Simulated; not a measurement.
Entries from a set of simulations; values are calculated unless marked as measured. Some values are withheld and marked by numbers in brackets.

### Angle-resolved view of the (100) face of bcc Rb (6-atom slab)

The cell holds 6 atoms: 6 Rb. Its edges and angles: a = 5.605 Å, b = 5.605 Å, c = 30.012 Å, α = 90.0°, β = 90.0°, γ = 90.0°. It derives from Rb. How the cell was made: stoichiometric; both faces alike.; then relaxed. Regions: L1, 1 atom (1 Rb); L2, 1 atom (1 Rb); L3, 1 atom (1 Rb); rest, 3 atoms (3 Rb). Vacuum lies along c.

```xyz
6
Lattice="5.6050 0.0000 0.0000 0.0000 5.6050 0.0000 0.0000 0.0000 30.0125" Properties=species:S:1:pos:R:3
Rb    5.6050    5.6050   22.0125
Rb    2.8025    2.8025   19.2100
Rb    5.6050    5.6050   16.4075
Rb    2.8025    2.8025   13.6050
Rb    5.6050    5.6050   10.8025
Rb    2.8025    2.8025    8.0000
```

* method: DFT, PBEsol, plane-wave PAW, default files, scalar-relativistic
* program: unnamed code
* settings of one run: cutoff 420 eV, 8×8×1 k-mesh, Fermi-Dirac occupations, smearing width 0.05 eV, photon energies (21.2, 150, 1486.7, 8047.8, 9251.7) eV, gaussian fwhm 0.1 eV, lorentzian fwhm at zero 0.05 eV, lorentzian slope 0.08 eV per eV, sample temperature 300 K, light unpolarised, analyser angle 60 deg from the beam (unpolarised) or the polarisation (linear), emission gaussian fwhm 0.5 eV, emission angle 45 deg from the normal, DOS method Gaussian, spectral half width 0.2 eV, supercell matrix ([1, 0, 0], [0, 1, 0], [0, 0, 1]), primitive lattice ([5.605, 0.0, 0.0], [0.0, 5.605, 0.0], [0.0, 0.0, 30.0125]) Å, paw
* cost: 2 runs, 72 s in all on 4 threads of Intel Xeon at 2.70GHz, shared host (the runs of this entry)
* notes: The program’s warnings: gradients without spin orbit and xc potential rough in thin density.
* work function: [1]
* states held at the top: 2.35 eV at M (38 % on each face)

## Angle-resolved view of trilayer MgCl2

The cell holds 9 atoms: 6 Cl and 3 Mg. Its edges and angles: a = 3.933 Å, b = 3.933 Å, c = 28.991 Å, α = 90.0°, β = 90.0°, γ = 90.0°. It derives from MgCl2. How the cell was made: sheets cut from a layered crystal; 3 sheets.; then relaxed. Regions: L1, 1 atom (1 Cl); L2, 1 atom (1 Mg); L3, 1 atom (1 Cl); mid, 1 atom (1 Mg); rest, 5 atoms (4 Cl and 1 Mg). Vacuum lies along c.

```xyz
9
Lattice="3.9335 0.0000 0.0000 0.0000 3.9335 0.0000 0.0000 0.0000 28.9906" Properties=species:S:1:pos:R:3
Cl    0.0000    1.9667   20.6539
Mg    1.9667    1.9667   19.3510
Cl    1.9667    0.0000   18.0602
Cl    0.0000    1.9667   15.7822
Mg    1.9667    1.9667   14.4953
Cl    1.9667    0.0000   13.2084
Cl    0.0000    1.9667   10.9304
Mg    1.9667    1.9667    9.6396
Cl    1.9667    0.0000    8.3367
```

- method: DFT, PBEsol, plane-wave PAW, default files, scalar-relativistic
- program: unnamed code
- settings of one run: cutoff 420 eV, 8×8×1 k-mesh, Fermi-Dirac occupations, smearing width 0.02 eV, photon energies (21.2, 150, 1486.7, 5950, 9251.7) eV, gaussian fwhm 0.35 eV, lorentzian fwhm at zero 0.1 eV, lorentzian slope 0.05 eV per eV, sample temperature 300 K, light unpolarised, analyser angle 54.7 deg from the beam (unpolarised) or the polarisation (linear), emission gaussian fwhm 0.8 eV, DOS method Gaussian, spectral half width 0.1 eV, supercell matrix ([1, 0, 0], [0, 1, 0], [0, 0, 1]), primitive lattice ([3.933483, 0.0, 0.0], [0.0, 3.933483, 0.0], [0.0, 0.0, 28.990613]) Å, paw
- cost: 2 runs, 73 s in all on 4 threads of Intel Xeon at 2.70GHz, shared host (the runs of this entry)
- notes: The program’s warnings: xc potential rough in thin density. The affinity uses the Kohn–Sham gap, which is too small, so the true affinity is lower and the true ionisation potential usually higher.
- ionisation potential: [2]
- electron affinity (Kohn–Sham): 3.11 eV

**Question.** What are the withheld values?

[1] work function (Rb): 2.16 eV. The Fermi level of the (100) face of bcc Rb (6-atom slab) lies 2.16 eV below the vacuum.
[2] ionisation potential (MgCl2): 8.04 eV. The valence top of trilayer MgCl2 lies 8.04 eV below the vacuum and the lowest empty level 3.11 eV.

[Logs are printed without paths, hosts, clocks, repeated set-up lines and the standing remarks that a program may print on its own settings, such as how far it seeks lower states.]

[Hosts, paths, dates, database ids (printed as entryN), source tags and the programs' standing remarks are cut or masked in the printed files.]

[Maps of the electrostatic potential energy from the program leave out the sawtooth potential of an applied field or a dipole correction, so their vacuum need not be flat; work functions include it.]
